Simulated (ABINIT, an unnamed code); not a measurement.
An input for ABINIT 10.8.3 (HgS (P3_221)):

```
acell 3*1.0 Angstrom
rprim 
  4.430708136521 0.000000000020 0.000000000000
  -2.215354068278 3.837105802972 0.000000000000
  0.000000000000 0.000000000000 9.745591000000
ntypat 2
znucl 80 16
natom 6
typat 1 1 1 2 2 2
xred 
  0.241550000000 -0.000000000000 0.666666666667
  0.758450000000 0.758450000000 -0.000000000000
  0.000000000000 0.241550000000 0.333333333333
  0.543488000000 -0.000000000000 0.166666666667
  0.456512000000 0.456512000000 0.500000000000
  0.000000000000 0.543488000000 0.833333333333
pp_dirpath "pseudos"
pseudos "Hg.upf, S.upf"
ecut 29
ngkpt 3 3 2
nshiftk 1
shiftk 0 0 0
kptopt 1
chksymbreak 0
istwfk *1
occopt 1
irdwfk 1
optdriver 3
nband 75
ecuteps 2.2
inclvkb 2
awtr 1
symchi 1
indata_prefix "in"
outdata_prefix "out"
tmpdata_prefix "tmp"
```

```sh
OMP_NUM_THREADS=1 mpirun -n 8 abinit run.abi > log
```

Question: Estimate wall time and host memory on 8 MPI ranks of Intel Xeon Platinum 8223CL at 3.00GHz (Skylake/Cascade Lake), shared host.

It took 30 s; on shared hardware allow 15 s to 60 s. Peak host memory was 2.6 GiB.

[Paths, hosts, dates, memory and timing lines, banners, echoed tables and standing remarks are left out of the program output.]

[Logs are printed without paths, hosts, clocks, repeated set-up lines and the standing remarks that a program may print on its own settings, such as how far it seeks lower states.]

[Runs of the session that timed out or met a known fault of the program may be left out.]

[Hosts, paths, dates, database ids (printed as entryN), source tags and the programs' standing remarks are cut or masked in the printed files.]

[G0W0 gaps are taken among the corrected bands and points alone; a level outside them can change the order at an edge.]

[Where the unnamed code stands beside ABINIT at settings called matched, ABINIT's density can come from a denser mesh and the files from another edition; pairs whose starting gaps differed by over 0.03 eV were left out, so agreement reads better than it is.]
